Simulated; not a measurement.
Computed results, one entry a study.

```
! title: Ni (Fm-3m): converging λ and the resistivity
! method: DFT PBE, scalar-relativistic, plane waves, PAW
! program: unnamed code
! settings of one run: cutoff 420 eV, 15×15×15 k-mesh, Gaussian occupations, smearing width 0.15 eV, collinear spin, 16×16×16 scattering mesh, 3×3×3 q-mesh, starting moments 0.72 μB
! cost: 16 runs, 15 min in all on 4 threads of Intel Xeon Platinum 8488C (Sapphire Rapids), shared host (the runs of this entry)
! notes: The run is spin-polarised, with a total moment of 0.65 μB a cell (absolute 0.75). The resistivity is not converged: the component that moves most changes by 26 % between the two finest meshes at 300 K. Spin-disorder or residual scattering, left out here, can add to the phonon part. The Sommerfeld coefficient follows from γ = (π²/3) k_B² N(E_F)(1 + λ) with both spins counted, 5.27 with the factor and 3.96 without (mJ/(mol K²), run with k mesh 15×15×15). In the run quoted no mode is imaginary at the wavevectors of the 3×3×3 mesh; wavevectors off that mesh are interpolated. Only scattering by harmonic phonons counts; [rest of the remark cut]
! run: PBE, q 3×3×3, k 15×15×15, scattering 16×16×16 (k mesh 15×15×15)
! coupling constant λ: spin up: 0.0579; spin down: 0.359
! log mean phonon energy ħω_log: spin up: 23.1 meV; spin down: 23.0 meV
! states at the Fermi level: spin up: 0.168 states/eV/spin/cell; spin down: 1.51 states/eV/spin/cell
! resistivity at 300 K: 1.98 μΩ cm
! Drude plasma energy: spin up: 5.17 eV; spin down: 5.00 eV
! resistivity times mean free path: 4.22 × 10⁻¹⁶ Ω m²
! Hall coefficient at 300 K: -10.0 × 10⁻¹¹ m³/C
! change between its two finest scattering meshes: λ 13 %, resistivity at 300 K 26 %
! time of that run: 94 s
CELL_PARAMETERS angstrom
0.00000 1.75901 1.75901
1.75901 0.00000 1.75901
1.75901 1.75901 0.00000
ATOMIC_POSITIONS crystal
Ni 0.00000 0.00000 0.00000
```

[Logs are printed without paths, hosts, clocks, repeated set-up lines and the standing remarks that a program may print on its own settings, such as how far it seeks lower states.]

[Hosts, paths, dates, database ids (printed as entryN), source tags and the programs' standing remarks are cut or masked in the printed files.]
